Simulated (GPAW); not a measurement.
The Ge K edge of atom 1 in ZnGeP2 (I-42d), with 4 P at 2.31 Å (tetrahedral, site symmetry -4), was computed in 2 ways: full core hole (charged cell) and no core hole. Program and functional: GPAW, LDA, Gaussian full width 1.96 eV up to 4 eV, rising linearly to 3.5 eV at 25 eV; cells of 8 and 16 atoms (the run without a hole in the smaller).

Each run is counted from its own lowest empty level or Fermi level and scaled to a mean of 1 over its first 20 eV.

```csv
E (eV),run 1,run 2
-2.0,0.00,0.00
-1.0,0.04,0.04
0.0,0.35,0.28
1.0,1.24,0.82
2.0,1.95,1.34
3.0,1.79,1.53
4.0,1.34,1.37
5.0,1.01,1.11
6.0,0.87,0.95
7.0,0.87,0.90
8.0,0.86,0.93
9.0,0.88,0.97
10.0,1.01,1.04
11.0,1.04,1.08
12.0,0.94,1.06
13.0,0.88,1.01
14.0,0.86,0.94
15.0,0.84,0.93
16.0,0.82,0.94
17.0,0.77,0.88
18.0,0.71,0.80
19.0,0.67,0.75
20.0,0.68,0.75
21.0,0.72,0.78
22.0,0.75,0.81
23.0,0.75,0.83
24.0,0.75,0.83
25.0,0.78,0.87
26.0,0.84,0.92
27.0,0.88,0.97
28.0,0.88,0.95
29.0,0.80,0.87
30.0,0.67,0.75
```

The database entry behind the starting cell differs from later determinations by our own check (c about 0.5 % long), so it need not match the best structure at ambient conditions.

Question: Which run is which?

Run 1: full core hole (charged cell) (area from −2 to 6 eV 8.2, main maxima 2.2 eV (1.97), 10.6 eV (1.05) and 27.4 eV (0.89)). Run 2: no core hole (area from −2 to 6 eV 7.0, main maxima 3.0 eV (1.53), 11.2 eV (1.08) and 27.2 eV (0.97)). With each curve scaled to its own mean, the area from −2 to 6 eV with the hole is 8.2 against 7.0, and the centre of weight from −1 to 20 eV moves by -0.7 eV: the hole pulls the absorber's empty states down.

Run times and hardware (GPAW, LDA, ZnGeP2, cutoff 430 eV), all on 4 MPI ranks of Arm Neoverse V2, shared host:

| run | atoms | k-mesh | spectrum's k-mesh | empty bands | core hole | wall time |
| --- | --- | --- | --- | --- | --- | --- |
| SCF | 8 | 7×7×7 | – | – | – | 28 s |
| core-level spectrum | 8 | 7×7×7 | 5×5×5 | 98 | – | 72 s |
| core-level spectrum | 16 | 3×3×3 | 3×3×3 | 193 | FCH | 3.4 min |

[Banner, clock and machine lines of the logs are left out without a mark of their own.]

[Logs are printed without paths, hosts, clocks, repeated set-up lines and the standing remarks that a program may print on its own settings, such as how far it seeks lower states.]

[Hosts, paths, dates, database ids (printed as entryN), source tags and the programs' standing remarks are cut or masked in the printed files.]

[Lists of maxima count a maximum above −3 eV only where it reaches 4 % of the highest in the window and stands out from its surroundings by 2 % of it (1.5 % where it reaches 55 %); shoulders and weaker maxima are passed over, and of the rest the first, up to two pre-edge ones and the few strongest are named.]
